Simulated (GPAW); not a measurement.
Consider LiF (Griceite, Fm-3m).

```xyz
2
Lattice="0.0000 2.0140 2.0140 2.0140 0.0000 2.0140 2.0140 2.0140 0.0000" Properties=species:S:1:pos:R:3 pbc="T T T"
F     2.0140    2.0140    2.0140
Li    0.0000    0.0000    0.0000
```

Absorber: atom 2, with 6 F at 2.01 Å (octahedral, site symmetry m-3m). Method: GPAW, PBE, full core hole (charged cell), 16-atom cell with 5.7 Å between holes, 5×5×5 k points, dipole transitions, Gaussian full width 0.9 eV up to 4 eV, rising linearly to 3.5 eV at 25 eV.

Question: What does the Li K edge look like?

Main maxima up to 24 eV above the zero (height): 2.2 eV (6.35), 5.2 eV (1.98) and 8.6 eV (2.64). A K edge sees empty p states on the absorber. The total-energy difference plus the lowest empty eigenvalue puts the zero at 62.15 eV. One term is added: -3.34 eV, since the hole is spin-paired here and a spin-polarised one costs that much less in the free atom (computed apart). The photon energy is then 58.81 eV. The tabulated edge of the element is 54.7 eV. The functional and the charged cell's background leave an error of a few eV in such absolute values.

The Li K spectrum (energy from the lowest empty level; intensity scaled to a mean of 1 over the first 20 eV):

```csv
E (eV),intensity
-2.0,0.00
-1.5,0.00
-1.0,0.00
-0.5,0.00
0.0,0.02
0.5,0.16
1.0,1.06
1.5,3.62
2.0,6.15
2.5,5.02
3.0,1.28
3.5,0.18
4.0,0.51
4.5,1.32
5.0,1.92
5.5,1.90
6.0,1.40
6.5,0.71
7.0,0.49
7.5,0.97
8.0,1.98
8.5,2.63
9.0,2.22
9.5,1.29
10.0,0.61
10.5,0.27
11.0,0.15
11.5,0.12
12.0,0.13
12.5,0.14
13.0,0.15
13.5,0.16
14.0,0.17
14.5,0.18
15.0,0.20
15.5,0.21
16.0,0.23
16.5,0.25
17.0,0.28
17.5,0.30
18.0,0.31
18.5,0.32
19.0,0.32
19.5,0.32
20.0,0.31
20.5,0.30
21.0,0.28
21.5,0.27
22.0,0.27
22.5,0.27
23.0,0.29
23.5,0.32
24.0,0.37
24.5,0.42
25.0,0.48
25.5,0.53
26.0,0.56
26.5,0.57
27.0,0.56
27.5,0.52
28.0,0.47
28.5,0.41
29.0,0.34
29.5,0.29
```

The holes are only 5.7 Å apart, so the shape is probably not converged with cell size; no larger cell was run here. The mesh is coarse (0.27 Å⁻¹ between points), so small maxima may be mesh ripples. Lifetime broadening is put in by hand, and intensities beyond about 20 eV depend on it and on the partial waves; weight that the partial waves miss at high energy is lost. The structure is a published determination, not relaxed.

Run times and hardware (GPAW, PBE, LiF, cutoff 500 eV), all on 4 MPI ranks of Arm Neoverse V2, shared host:

| run | atoms | k-mesh | spectrum's k-mesh | empty bands | core hole | wall time |
| --- | --- | --- | --- | --- | --- | --- |
| SCF | 2 | 11×11×11 | – | – | – | 2.9 s |
| core-level spectrum | 16 | 4×4×4 | 5×5×5 | 81 | FCH | 27 s |

[Banner, clock and machine lines of the logs are left out without a mark of their own.]

[Logs are printed without paths, hosts, clocks, repeated set-up lines and the standing remarks that a program may print on its own settings, such as how far it seeks lower states.]

[Hosts, paths, dates, database ids (printed as entryN), source tags and the programs' standing remarks are cut or masked in the printed files.]

[Lists of maxima count a maximum above −3 eV only where it reaches 4 % of the highest in the window and stands out from its surroundings by 2 % of it (1.5 % where it reaches 55 %); shoulders and weaker maxima are passed over, and of the rest the first, up to two pre-edge ones and the few strongest are named.]
